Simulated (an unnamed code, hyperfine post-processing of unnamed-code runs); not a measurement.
# From spin density to shift: 23Na in Na2MgCrF7

A spin-polarised calculation (DFT, r2SCAN, plane-wave PAW, default files (PAW set soft_2), collinear spin, scalar-relativistic; the unnamed code) with all Cr moments parallel (S = 1.5 each) puts a spin density ρ↑ − ρ↓ of 0.0348 e/Å³, counted along the moments, at one Na nucleus (4 Cr through links of 101° (4) and 113° (4)). Take g = 2, spin-only moments and Θ = 0 K (a pure Curie law); γ/2π of 23Na is 11.2688 MHz/T.

**Task.** Find the contact field, the hyperfine constant and the contact shift at 340 K and 380 K, supposing that the crystal is a paramagnet with these local moments at both.

1. A spin density ρ_s carries a moment density μB ρ_s, and the contact field is B_c = (2μ₀/3) μB ρ_s. For 1 e/Å³ that is 7.769 T, so B_c = 0.2704 T.

2. With H = A S·I summed over the ions, A = γB_c/(2πS) = 11.2688 × 0.2704 / 1.5 = 2.03 MHz.

3. In a field B0 the paramagnet reaches only a fraction of saturation, M/M_sat = g μB (S + 1) B0 / [3 k_B (T − Θ)]. At 340 K this is 3.2927e-03 per tesla, or 2.32 % at 7.05 T.

4. The shift is that fraction of B_c over B0, so B0 drops out: δ = 0.2704 × 3.2927e-03 × 10⁶ = 890 ppm at 340 K.

5. At 380 K it scales by (340 − Θ)/(380 − Θ) = 0.895, to 797 ppm.

6. The sign says that the spin at the nucleus is parallel to the Cr moments, as where half-filled orbitals delocalise onto the site. Over this level and the 2 others of the session's ladder with the same moment and an open gap (any hybrids aside), the field runs from 0.270 to 0.382 T. Orbital and pseudocontact parts are not included.

The run (unnamed code, SCF and fields at the nuclei, r2SCAN, spin-polarised, Na2MgCrF7, 22 atoms, k-mesh 5×5×5, cutoff 500 eV) took 44 s on 4 threads of Intel Xeon 6975P-C (Granite Rapids), shared host.

[Hosts, paths, dates, database ids (printed as entryN), source tags and the programs' standing remarks are cut or masked in the printed files.]
